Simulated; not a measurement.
**AlN (P6_3mc): O_N, q = 0**

One charge state (0) of a substitutional impurity in AlN (P6_3mc), run in a cell of 72 host atoms with 1 N taken out and 1 O put in.

Method: plane-wave PAW DFT, r2SCAN and HSE06; relaxation and single points of a defect supercell.

### 1. Set-up

The cell holds 72 atoms: 36 Al, 35 N and 1 O. Its edges and angles: a = 9.320 Å, b = 9.320 Å, c = 9.956 Å, α = 90.0°, β = 90.0°, γ = 120.0°. It derives from AlN (space group P6_3mc). Nearest the centre at fractional (0.556, 0.444, 0.440): O35 at 0.00 Å, Al26 at 1.89 Å, Al58 at 1.89 Å, Al34 at 1.89 Å, Al33 at 1.90 Å, N28 at 3.07 Å, N32 at 3.07 Å, N60 at 3.07 Å.

Structure file:

```xyz
72
Lattice="9.3196 0.0000 0.0000 -4.6598 8.0710 0.0000 0.0000 0.0000 9.9565" Properties=species:S:1:pos:R:3 pbc="T T T"
Al    1.5533    0.8968    2.4852
Al    0.0000    1.7936    4.9743
N     1.5533    0.8968    4.3848
N     0.0000    1.7936    1.8957
Al    1.5533    0.8968    7.4634
Al    0.0000    1.7936    9.9525
N     1.5533    0.8968    9.3631
N     0.0000    1.7936    6.8739
Al    0.0000    3.5871    2.4852
Al   -1.5533    4.4839    4.9743
N     0.0000    3.5871    4.3848
N    -1.5533    4.4839    1.8957
Al    0.0000    3.5871    7.4634
Al   -1.5533    4.4839    9.9525
N     0.0000    3.5871    9.3631
N    -1.5533    4.4839    6.8739
Al   -1.5533    6.2774    2.4852
Al   -3.1065    7.1742    4.9743
N    -1.5533    6.2774    4.3848
N    -3.1065    7.1742    1.8957
Al   -1.5533    6.2774    7.4634
Al   -3.1065    7.1742    9.9525
N    -1.5533    6.2774    9.3631
N    -3.1065    7.1742    6.8739
Al    4.6598    0.8968    2.4852
Al    3.1065    1.7936    4.9743
N     4.6598    0.8968    4.3848
N     3.1065    1.7936    1.8957
Al    4.6598    0.8968    7.4634
Al    3.1065    1.7936    9.9525
N     4.6598    0.8968    9.3631
N     3.1065    1.7936    6.8739
Al    3.1065    3.5871    2.4852
Al    1.5533    4.4839    4.9743
O     3.1065    3.5871    4.3848
N     1.5533    4.4839    1.8957
Al    3.1065    3.5871    7.4634
Al    1.5533    4.4839    9.9525
N     3.1065    3.5871    9.3631
N     1.5533    4.4839    6.8739
Al    1.5533    6.2774    2.4852
Al    0.0000    7.1742    4.9743
N     1.5533    6.2774    4.3848
N     0.0000    7.1742    1.8957
Al    1.5533    6.2774    7.4634
Al    0.0000    7.1742    9.9525
N     1.5533    6.2774    9.3631
N     0.0000    7.1742    6.8739
Al    7.7663    0.8968    2.4852
Al    6.2130    1.7936    4.9743
N     7.7663    0.8968    4.3848
N     6.2130    1.7936    1.8957
Al    7.7663    0.8968    7.4634
Al    6.2130    1.7936    9.9525
N     7.7663    0.8968    9.3631
N     6.2130    1.7936    6.8739
Al    6.2130    3.5871    2.4852
Al    4.6598    4.4839    4.9743
N     6.2130    3.5871    4.3848
N     4.6598    4.4839    1.8957
Al    6.2130    3.5871    7.4634
Al    4.6598    4.4839    9.9525
N     6.2130    3.5871    9.3631
N     4.6598    4.4839    6.8739
Al    4.6598    6.2774    2.4852
Al    3.1065    7.1742    4.9743
N     4.6598    6.2774    4.3848
N     3.1065    7.1742    1.8957
Al    4.6598    6.2774    7.4634
Al    3.1065    7.1742    9.9525
N     4.6598    6.2774    9.3631
N     3.1065    7.1742    6.8739
```

The host's dielectric constants go in as inputs: (4.49, 4.49, 4.72) for the electrons alone, (8.15, 8.15, 9.65) with the ions, computed on the host (DFPT, PBEsol, on the r2SCAN cell), and a cell off the functional's own equilibrium shifts the ionic part.

The cell's shortest repeat is 9.3 Å.

Spin is on, and the cell's moment is fixed at 1 μB.

### 2. Geometry, r2SCAN

Random displacements of about 0.05 Å break the site symmetry at the start, so that the relaxation can reach a distorted minimum if there is one. Forces are taken at one point at (¼, ¼, ¼). The electron count is odd, so at least one spin is unpaired; this run locks the moment at 1 μB.

Input file q0_M1.relax/input.yaml:

```yaml
crystal:
  lattice:
    - [3.10652185, 3.0e-08, 0.0]
    - [-1.55326095, 2.69032682, 0.0]
    - [0.0, 0.0, 4.97823886]
  atoms:
    - { symbol: Al, position: [0.666667, 0.333333, 0.499203] }
    - { symbol: Al, position: [0.333333, 0.666667, 0.999203] }
    - { symbol: "N", position: [0.666667, 0.333333, 0.880797] }
    - { symbol: "N", position: [0.333333, 0.666667, 0.380797] }
  supercell: [3, 3, 2]
  defects: [{ substitution: { at: 34, symbol: O } }]
basis:
  ecutwfc: 500
  xc_grid: 2
hamiltonian:
  xc: r2scan
  pseudopotentials: { kind: paw, paw: { folder: soft_1 } }
kpoints:
  mp_grid: { grid: [1, 1, 1], shift: [0.25, 0.25, 0.25] }
magnetization:
  spin_polarized: true
  initial_magnetization: 1
  spin_locking: { lock_magnetization: hard }
scf:
  occupations: { method: fixed }
  max_iter: 100
output:
  forces: true
  charged_corrections:
    epsilon: [4.49, 4.49, 4.72]
    static_epsilon: [8.15, 8.15, 9.65]
    defect_position: [0.555556, 0.444444, 0.440398]
relax:
  f_tol: 0.02
  max_steps: 60
  random_displacement: { amplitude: 0.05, seed: 2518 }
checkpoint:
  write: "../q0_M1.relax.run"
  compress: false
  write_wavefunctions: true
  write_every: 100000
```

Run with:

```sh
$ dft run input.yaml --threads 8 --pin off --max-ram 18841MiB --backend cpu --events-out ev --progress --plain --runs-dir out
```

Numbers of over 12 decimals in the logs are rounded to 6 here.

The program printed:

```text
[... repeated set-up lines and file paths are left out, and long positions are rounded to six places ...]
Warning: This run holds its total moment fixed (magnetization.spin_locking.lock_magnetization: hard) and mixes its density by anderson or broyden (scf.mixing.algorithm, typed or taken by auto). [...]
Engine: dft, aarch64-unknown-linux-gnu
Pseudopotentials: kind: paw
Pseudopotential: Al, paw, valence charge 3, recommended cutoff 500 eV (meta_gga), soft_1/Al.paw
Pseudopotential: N, paw, valence charge 5, recommended cutoff 500 eV (meta_gga), soft_1/N.paw
Pseudopotential: O, paw, valence charge 6, recommended cutoff 500 eV (meta_gga), soft_1/O.paw
Functional definition: r2SCAN
  parameter k0 = 0.174
  parameter k1 = 0.065
  parameter a1 = 4.9479
  exchange = r2scan_x(k0 = k0, k1 = k1, a1 = a1)
  correlation = r2scan_c
Crystal: 72 atoms, lattice volume = 748.907 Å³
Basis set: ecut = 500 eV, 18913 PW (Γ), exchange–correlation on 144×144×150 points (8 copies of the dense FFT grid, shifted against one another)
Bands: 217, of which v1, the nominal top of the filled ones, is band 145 counted from 1 (144 counted from 0)
Symmetry: 1 space group operations
k-points: 1
Non-local potential: Al, projectors of the file, l = 0: 2, l = 1: 2, l = 2: 1
Non-local potential: N, projectors of the file, l = 0: 2, l = 1: 2, l = 2: 1
Non-local potential: O, projectors of the file, l = 0: 2, l = 1: 2, l = 2: 1
PAW form: soft (Blöchl's): semilocal exchange-correlation on the pseudo side does not see the compensation charge
PAW frozen core: Al, regenerated for the run's functional (the file was generated under x = pbe(κ = 0.804, μ = 0.219515), c = pbe(β = 0.066725))
PAW frozen core: N, regenerated for the run's functional (the file was generated under x = pbe(κ = 0.804, μ = 0.219515), c = pbe(β = 0.066725))
PAW frozen core: O, regenerated for the run's functional (the file was generated under x = pbe(κ = 0.804, μ = 0.219515), c = pbe(β = 0.066725))
PAW one-centre angular grid: Al, 302 points (default); XC on 160 Gauss nodes
PAW one-centre angular grid: N, 302 points (default); XC on 160 Gauss nodes
PAW one-centre angular grid: O, 302 points (default); XC on 160 Gauss nodes
Initial density: superposition of atomic densities (chi_scale 0.1, normalization cell, long waves kept (reshape's long-wave potential 0.16 eV rms))
Starting moments: Σ|m| = 1 μB on 72 of 72 sites
Initial wavefunctions: pseudopotential atomic-orbital guess
Functional: x = r2scan, c = r2scan; τ floored in thin density (d = 2e-4 eV/Å³)
SCF iter   1: F=—  HF=-33643.901623 eV  |F-HF|=—  |Δ(HF+E_count)|=         —  Δρ=6.80e-2 (↑6.80e-2 ↓6.80e-2)  dr2=1.77e2  dr2_τ=4.91e0  dr2_m=3.10e-3  M=1.000 μB ∫|m|=1.001 μB  β_m=1.20  ethr=3.10e-3  ⟨swp⟩=5.0  Hψ=1488  notcnv=0  defer=134
preconditioner: auto → Resta (q_TF=auto, 2.328 Å⁻¹)  ε∞=3.3  [insulator: Δε(μ)=0.688 eV  Ē_g=15.243 eV  n_scr=156 (ndim 8)  ℏωp=23.0 eV  f_vac=0.000  ε∞_Penn≈3.3]
spin=Collinear: Resta preconditioning applied to the charge; magnetization (m = ρ↑ − ρ↓) channel mixes plain (no charge-response kernel on spin).
SCF iter   2: F=—  HF=-33608.466020 eV  |F-HF|=—  |Δ(HF+E_count)|=    3.54e1  Δρ=3.47e-2 (↑3.47e-2 ↓3.47e-2)  dr2=4.66e1  dr2_τ=3.94e-1  dr2_m=6.38e-3  M=1.000 μB ∫|m|=1.063 μB  β_m=1.20  ethr=3.10e-3  ⟨swp⟩=3.0  Hψ=766  notcnv=0  defer=132  κ⁻¹=1.0e0(r=1)
SCF iter   3: F=—  HF=-33603.803688 eV  |F-HF|=—  |Δ(HF+E_count)|=    4.66e0  Δρ=1.78e-2 (↑1.78e-2 ↓1.76e-2)  dr2=5.87e0  dr2_τ=6.19e-2  dr2_m=2.95e-3  M=1.000 μB ∫|m|=1.124 μB  β_m=1.20  ethr=3.10e-3  ⟨swp⟩=3.0  Hψ=686  notcnv=0  defer=136  κ⁻¹=5.8e-2(r=2)
SCF iter   4: F=—  HF=-33604.405835 eV  |F-HF|=—  |Δ(HF+E_count)|=   6.02e-1  Δρ=1.19e-2 (↑1.19e-2 ↓1.19e-2)  dr2=2.19e0  dr2_τ=3.05e-2  dr2_m=1.09e-3  M=1.000 μB ∫|m|=1.106 μB  β_m=1.20  ethr=2.03e-3  ⟨swp⟩=2.0  Hψ=456  notcnv=0  defer=140  κ⁻¹=6.1e-3(r=3)
SCF iter   5: F=—  HF=-33604.565563 eV  |F-HF|=—  |Δ(HF+E_count)|=   1.60e-1  Δρ=2.03e-3 (↑1.75e-3 ↓2.03e-3)  dr2=1.20e-1  dr2_τ=1.28e-3  dr2_m=7.86e-4  M=1.000 μB ∫|m|=1.098 μB  β_m=1.20  ethr=7.59e-4  ⟨swp⟩=3.0  Hψ=567  notcnv=0  defer=139  κ⁻¹=1.8e-4(r=4)
SCF iter   6: F=—  HF=-33604.568367 eV  |F-HF|=—  |Δ(HF+E_count)|=   2.80e-3  Δρ=8.74e-4 (↑8.26e-4 ↓8.74e-4)  dr2=1.16e-2  dr2_τ=2.18e-4  dr2_m=1.25e-3  M=1.000 μB ∫|m|=1.091 μB  β_m=1.20  ethr=4.14e-5  ⟨swp⟩=4.0  Hψ=602  notcnv=0  defer=141  κ⁻¹=8.0e-5(r=5)
SCF iter   7: F=—  HF=-33604.577652 eV  |F-HF|=—  |Δ(HF+E_count)|=   9.29e-3  Δρ=7.02e-4 (↑7.02e-4 ↓5.55e-4)  dr2=1.23e-2  dr2_τ=1.02e-4  dr2_m=4.18e-4  M=1.000 μB ∫|m|=1.086 μB  β_m=1.20  ethr=4.03e-6  ⟨swp⟩=3.5  Hψ=676  notcnv=0  defer=141  κ⁻¹=4.3e-5(r=6)
SCF iter   8: F=—  HF=-33604.577902 eV  |F-HF|=—  |Δ(HF+E_count)|=   2.50e-4  Δρ=5.50e-4 (↑5.50e-4 ↓4.76e-4)  dr2=7.66e-3  dr2_τ=6.74e-5  dr2_m=1.25e-4  M=1.000 μB ∫|m|=1.087 μB  β_m=1.20  ethr=4.03e-6  ⟨swp⟩=3.0  Hψ=526  notcnv=0  defer=141  κ⁻¹=5.5e-6(r=7)
SCF iter   9: F=—  HF=-33604.577249 eV  |F-HF|=—  |Δ(HF+E_count)|=   6.53e-4  Δρ=2.48e-4 (↑2.48e-4 ↓2.26e-4)  dr2=9.42e-4  dr2_τ=1.46e-5  dr2_m=3.68e-5  M=1.000 μB ∫|m|=1.087 μB  β_m=1.20  ethr=2.65e-6  ⟨swp⟩=3.0  Hψ=732  notcnv=0  defer=141  κ⁻¹=1.2e-6(r=8)
SCF iter  10: F=—  HF=-33604.577596 eV  |F-HF|=—  |Δ(HF+E_count)|=   3.47e-4  Δρ=1.74e-4 (↑1.74e-4 ↓1.24e-4)  dr2=7.35e-4  dr2_τ=4.83e-6  dr2_m=3.11e-5  M=1.000 μB ∫|m|=1.087 μB  β_m=1.20  ethr=3.26e-7  ⟨swp⟩=2.5  Hψ=560  notcnv=0  defer=141  κ⁻¹=3.2e-6(r=8)
SCF iter  11: F=—  HF=-33604.577720 eV  |F-HF|=—  |Δ(HF+E_count)|=   1.24e-4  Δρ=4.86e-5 (↑4.86e-5 ↓3.83e-5)  dr2=8.07e-5  dr2_τ=4.34e-7  dr2_m=3.18e-6  M=1.000 μB ∫|m|=1.087 μB  β_m=1.20  ethr=2.54e-7  ⟨swp⟩=3.0  Hψ=597  notcnv=0  defer=141  κ⁻¹=8.7e-6(r=8)
SCF iter  12: F=—  HF=-33604.577731 eV  |F-HF|=—  |Δ(HF+E_count)|=   1.14e-5  Δρ=2.27e-5 (↑2.27e-5 ↓2.08e-5)  dr2=1.14e-5  dr2_τ=1.34e-7  dr2_m=2.68e-7  M=1.000 μB ∫|m|=1.086 μB  β_m=1.20  ethr=2.79e-8  ⟨swp⟩=2.5  Hψ=592  notcnv=0  defer=141  κ⁻¹=3.5e-6(r=8)
SCF iter  13: F=—  HF=-33604.577729 eV  |F-HF|=—  |Δ(HF+E_count)|=   1.66e-6  Δρ=1.24e-5 (↑1.24e-5 ↓1.12e-5)  dr2=2.78e-6  dr2_τ=4.44e-8  dr2_m=1.03e-7  M=1.000 μB ∫|m|=1.086 μB  β_m=1.20  ethr=3.46e-9  ⟨swp⟩=3.5  Hψ=1021  notcnv=0  κ⁻¹=1.2e-5(r=8)
SCF iter  14: F=—  HF=-33604.577729 eV  |F-HF|=—  |Δ(HF+E_count)|=   4.12e-7  Δρ=6.29e-6 (↑6.29e-6 ↓5.16e-6)  dr2=5.91e-7  dr2_τ=1.06e-8  dr2_m=3.30e-8  M=1.000 μB ∫|m|=1.086 μB  β_m=1.20  ethr=9.62e-10  ⟨swp⟩=3.5  Hψ=844  notcnv=0  κ⁻¹=4.5e-5(r=8)
[...]
relax step   5: F+E_penalty+E_count = -33607.20521246 eV  Δ(F+E_penalty+E_count) = -1.445e-2 eV  max|allowed force component| = 8.723e-2 eV/Å  Δτ_max = 0.0129 Å  (7 SCF iters, dr2 threshold 5.20e-6 eV, accepted)
relax step   6: F+E_penalty+E_count = -33607.20841064 eV  Δ(F+E_penalty+E_count) = -3.198e-3 eV  max|allowed force component| = 1.056e-1 eV/Å  Δτ_max = 0.0212 Å  (8 SCF iters, dr2 threshold 1.06e-6 eV, accepted)
relax step   7: F+E_penalty+E_count = -33607.21013060 eV  Δ(F+E_penalty+E_count) = -1.720e-3 eV  max|allowed force component| = 2.901e-2 eV/Å  Δτ_max = 0.0074 Å  (7 SCF iters, dr2 threshold 2.27e-6 eV, accepted)
SCF iter   1: F=—  HF=-33607.210891 eV  |F-HF|=—  |Δ(HF+E_count)|=         —  Δρ=7.58e-5 (↑7.58e-5 ↓5.86e-5)  dr2=1.21e-4  dr2_τ=1.26e-4  dr2_m=5.30e-6  M=1.000 μB ∫|m|=1.096 μB  β_m=1.20  ethr=5.01e-7  ⟨swp⟩=4.5  Hψ=844  notcnv=0  defer=141
SCF iter   2: F=—  HF=-33607.210896 eV  |F-HF|=—  |Δ(HF+E_count)|=   4.83e-6  Δρ=5.02e-5 (↑5.02e-5 ↓4.63e-5)  dr2=7.43e-5  dr2_τ=2.69e-7  dr2_m=2.08e-7  M=1.000 μB ∫|m|=1.096 μB  β_m=1.20  ethr=4.18e-8  ⟨swp⟩=2.0  Hψ=740  notcnv=0  defer=132  κ⁻¹=1.0e0(r=1)
SCF iter   3: F=—  HF=-33607.210373 eV  |F-HF|=—  |Δ(HF+E_count)|=   5.22e-4  Δρ=2.91e-5 (↑2.76e-5 ↓2.91e-5)  dr2=2.50e-5  dr2_τ=1.22e-7  dr2_m=3.83e-8  M=1.000 μB ∫|m|=1.096 μB  β_m=1.20  ethr=2.57e-8  ⟨swp⟩=2.5  Hψ=557  notcnv=0  defer=132  κ⁻¹=1.1e-1(r=2)
SCF iter   4: F=—  HF=-33607.210372 eV  |F-HF|=—  |Δ(HF+E_count)|=   1.29e-6  Δρ=1.22e-5 (↑1.07e-5 ↓1.22e-5)  dr2=2.92e-6  dr2_τ=2.64e-8  dr2_m=5.21e-8  M=1.000 μB ∫|m|=1.096 μB  β_m=1.20  ethr=8.65e-9  ⟨swp⟩=2.0  Hψ=554  notcnv=0  defer=132  κ⁻¹=8.7e-3(r=3)
SCF iter   5: F=—  HF=-33607.210373 eV  |F-HF|=—  |Δ(HF+E_count)|=   6.57e-7  Δρ=4.38e-6 (↑4.38e-6 ↓4.09e-6)  dr2=3.77e-7  dr2_τ=4.07e-9  dr2_m=6.40e-9  M=1.000 μB ∫|m|=1.096 μB  β_m=1.20  ethr=1.01e-9  ⟨swp⟩=2.5  Hψ=592  notcnv=0  defer=132  κ⁻¹=1.3e-3(r=4)
SCF iter   6: F=—  HF=-33607.210373 eV  |F-HF|=—  |Δ(HF+E_count)|=   1.34e-7  Δρ=2.21e-6 (↑2.21e-6 ↓2.20e-6)  dr2=9.23e-8  dr2_τ=8.58e-10  dr2_m=9.52e-10  M=1.000 μB ∫|m|=1.096 μB  β_m=1.20  ethr=3.46e-11  ⟨swp⟩=3.5  Hψ=1021  notcnv=0  κ⁻¹=3.4e-4(r=5)
SCF iter   7: F=-33607.210373 eV  HF=-33607.210373 eV  |F-HF|=7.88e-9  |Δ(HF+E_count)|=   3.94e-8  Δρ=1.14e-6 (↑1.14e-6 ↓1.14e-6)  dr2=2.50e-8  dr2_τ=2.53e-10  dr2_m=1.86e-10  M=1.000 μB ∫|m|=1.096 μB  ethr=3.19e-11  ⟨swp⟩=3.5  Hψ=909  notcnv=0
SCF 8 converged in 7 iterations: F = -33607.210373 eV  dr2 = 2.50e-8
relax step   8: F+E_penalty+E_count = -33607.21037289 eV  Δ(F+E_penalty+E_count) = -2.423e-4 eV  max|allowed force component| = 1.476e-2 eV/Å  Δτ_max = 0.0022 Å  (7 SCF iters, accepted)
NSCF: frozen V_eff on 1 k-points
the band table was solved once a step of the walk had ended and its energy, with any forces and stress, was formed, with the checks that follow a solve (2412 applications of the Hamiltonian). They found nothing against the state; [...]
iter 1 solved again at ethr=8.63e-12 eV; its pass at ethr=3.10e-3 eV (dr2=2.49e-8 eV) is discarded
SCF iter   1: F=—  HF=-33607.210373 eV  |F-HF|=—  |Δ(HF+E_count)|=         —  Δρ=1.14e-6 (↑1.14e-6 ↓1.14e-6)  dr2=2.49e-8  dr2_τ=2.53e-10  dr2_m=1.86e-10  M=1.000 μB ∫|m|=1.096 μB  β_m=1.20  ethr=8.63e-12  ⟨swp⟩=1.0  Hψ=1208  notcnv=0
SCF iter   2: F=-33607.210373 eV  HF=-33607.210373 eV  |F-HF|=6.03e-9  |Δ(HF+E_count)|=   4.79e-9  Δρ=8.23e-7 (↑8.19e-7 ↓8.23e-7)  dr2=1.32e-8  dr2_τ=1.18e-10  dr2_m=6.48e-12  M=1.000 μB ∫|m|=1.096 μB  ethr=8.62e-12  ⟨swp⟩=2.5  Hψ=732  notcnv=0
SCF 9 converged in 2 iterations: F = -33607.210373 eV  dr2 = 1.32e-8
NSCF: frozen V_eff on 1 k-points
the band table was solved once a step of the walk had ended and its energy, with any forces and stress, was formed, with the checks that follow a solve (1567 applications of the Hamiltonian). They found nothing against the state; [...]
SCF converged after 2 iterations
Stability not checked: this state was not tested for a lower state beside it, because the mixer in use, unlike msr1, does not test its closes by its own steps (another_mixer; see scf.mixing.algorithm and scf.lower_state_search)
Magnetization: 1.0000 μB (145.0000 up, 144.0000 down)
Absolute magnetization: 1.1024 μB (∫|ρ↑−ρ↓|, with the PAW one-centre terms)
Spin contamination: 0.0036 ħ² per cell (⟨S²⟩ above its minimum at these occupations)
Per-site moments (μB) at R_I (Å): [(0.000194935, 0.773355), (0.00320704, 0.780037), (0.045303, 0.767145), [... 69 left out ...]
Free energy (F): -33607.210373 eV
Harris-Foulkes:  -33607.210373 eV  (|F-HF|=6.03e-9)
Internal energy: -33607.210373 eV  (E = F + TS)
E sigma→0 (E₀):  -33607.210373 eV
Fermi energy:    10.895713 (↑ 10.895713, ↓ 6.678676) eV
--- Per-component energies (eV) ---
  E_band       = 396.688246
  E_kinetic    = 5721.647196
  E_local      = -7765.455213  (includes V_loc(G=0)·N_el)
  E_nonlocal   = 1587.133925
  E_hartree    = 2899.668870
  E_xc         = -3479.883360
  E_vxc        = -4265.106723  (∫ρ·V_xc dr)
  E_paw        = -21813.964642  (= ΣΔE_a)
  E_vpaw       = -909.406388  (= ΣTr[D̂ρ^β])
  E_aug_tail   = 0.000747  (compensation charges beyond the density's cutoff)
  E_vtau       = 228.536853  (kinetic-family band-sum trace: ∫τ·v_τ [+ j·A + Jᵃ·Aᵃ] dr)
  E_ewald      = -10753.127295
  E_core_change = -3.230601  (= ΣΔE_core)
  E_smearing   = -0.000000  (= −TS)
  E_closure    = 0.000000  (closes the sum)
  Σ components = -33607.210373   (vs F -33607.210373, Δ=0.00e0)
--- Forces (eV/Å), atoms counted from 1 ---
  atom   1  Al    -0.00011453     0.00043441     0.00173709
  atom   2  Al     0.00452060     0.00409547    -0.00105625
  [... 23 atoms left out ...]
  atom  26  Al    -0.00204001     0.00265300    -0.00274703
  [... 1 atom left out ...]
  atom  28  N      0.00075827     0.00182155    -0.00151362
  [... 3 atoms left out ...]
  atom  32  N     -0.00030512     0.00318097    -0.00180513
  atom  33  Al     0.00446974     0.00267948    -0.00970249
  atom  34  Al     0.00570283    -0.00556181    -0.00479410
  atom  35  O     -0.00558317     0.00047752     0.01504310
  [... 4 atoms left out ...]
  atom  40  N     -0.00060437    -0.00037402     0.00002627
  [... 17 atoms left out ...]
  atom  58  Al     0.00281641     0.00111727     0.00176457
  [... 1 atom left out ...]
  atom  60  N     -0.00399775    -0.00303018    -0.00060852
  [... 3 atoms left out ...]
  atom  64  N     -0.00310499    -0.00140712    -0.00167371
  [... 8 atoms left out ...]
  max |Σ_I F_I| component: 2.06e-2 eV/Å
--- Band table (eV) ---
  k-point 0 ↑: bands = ["-13.0750", "-8.7188", "-8.4179", "-8.3892", [... 209 left out ...] "17.7694", "17.7966", "17.8491", "18.2974"]
  k-point 0 ↓: bands = ["-12.9116", "-8.7097", "-8.4075", "-8.3757", [... 209 left out ...] "17.7808", "17.8215", "17.8862", "18.3981"]
--- Relaxed structure (8 steps of the walk, 8 accepted, 0 SCFs on fresh bases) ---
  F+E_penalty+E_count = -33607.21037289 eV   max|allowed force component| = 1.476e-2 eV/Å
  atoms:
    - { symbol: Al, position: [0.221094, 0.109623, 0.247553] }
    - { symbol: Al, position: [0.118264, 0.225361, 0.500533] }
    [... 23 atoms left out ...]
    - { symbol: Al, position: [0.434694, 0.227405, 0.505319] }
    [... 1 atom left out ...]
    - { symbol: N, position: [0.444834, 0.222414, 0.189755] }
    [... 3 atoms left out ...]
    - { symbol: N, position: [0.443801, 0.217855, 0.695762] }
    - { symbol: Al, position: [0.559529, 0.445978, 0.237450] }
    - { symbol: Al, position: [0.434576, 0.539567, 0.505477] }
    - { symbol: O, position: [0.577505, 0.455280, 0.423644] }
    [... 4 atoms left out ...]
    - { symbol: N, position: [0.444175, 0.558126, 0.695961] }
    [... 17 atoms left out ...]
    - { symbol: Al, position: [0.787268, 0.560007, 0.498300] }
    [... 1 atom left out ...]
    - { symbol: N, position: [0.781498, 0.556879, 0.187266] }
    [... 3 atoms left out ...]
    - { symbol: N, position: [0.774071, 0.553081, 0.687205] }
    [... 8 atoms left out ...]
```

Wall time 2.4 min (8 threads of Arm Neoverse V1, shared host); peak memory 2.7 GiB; 18 min of CPU time.

Relaxation path:

| step | energy less that of the first step (eV) | largest force component (eV/Å) |
| --- | --- | --- |
| 1 | 0.0000 | 2.4438 |
| 2 | -1.6216 | 1.3328 |
| 3 | -2.4641 | 0.5188 |
| 4 | -2.6130 | 0.1935 |
| 5 | -2.6275 | 0.0872 |
| 6 | -2.6307 | 0.1056 |
| 7 | -2.6324 | 0.0290 |
| 8 | -2.6326 | 0.0148 |

The atoms that moved most (Å, from the sites as typed, ahead of the random displacement, the mean shift of all atoms taken out):

| atom | dx | dy | dz | length |
| --- | --- | --- | --- | --- |
| O35 | 0.154 | 0.092 | -0.164 | 0.243 |
| Al34 | -0.018 | -0.125 | 0.061 | 0.140 |
| Al26 | -0.115 | 0.046 | 0.060 | 0.138 |
| Al33 | 0.030 | 0.016 | -0.118 | 0.123 |
| Al58 | 0.067 | 0.040 | -0.010 | 0.079 |
| N27 | -0.051 | 0.040 | 0.026 | 0.069 |
| N43 | 0.007 | -0.062 | 0.026 | 0.067 |
| N32 | 0.014 | -0.031 | 0.056 | 0.066 |

The largest force component ends at 0.0148 eV/Å, within the tolerance of 0.02 eV/Å. The energy fell by 2.63 eV, counted from the randomly displaced start.

Neighbours of O35 at the end:

| atom | distance (Å) |
| --- | --- |
| Al58 | 1.849 |
| Al33 | 1.860 |
| Al34 | 2.025 |
| Al26 | 2.029 |
| N60 | 2.872 |
| N59 | 2.959 |
| N67 | 2.960 |
| N36 | 2.991 |
| N28 | 2.996 |

[end of part 1 of 3]

[Logs are printed without paths, hosts, clocks, repeated set-up lines and the standing remarks that a program may print on its own settings, such as how far it seeks lower states.]

[Hosts, paths, dates, database ids (printed as entryN), source tags and the programs' standing remarks are cut or masked in the printed files.]

[A defect's name tells the site on which it was built; relaxed atoms can leave that site.]

[For some hosts the program warned that the k-mesh of the response run may be too coarse for force constants and the static dielectric constant; such warnings are not shown here.]
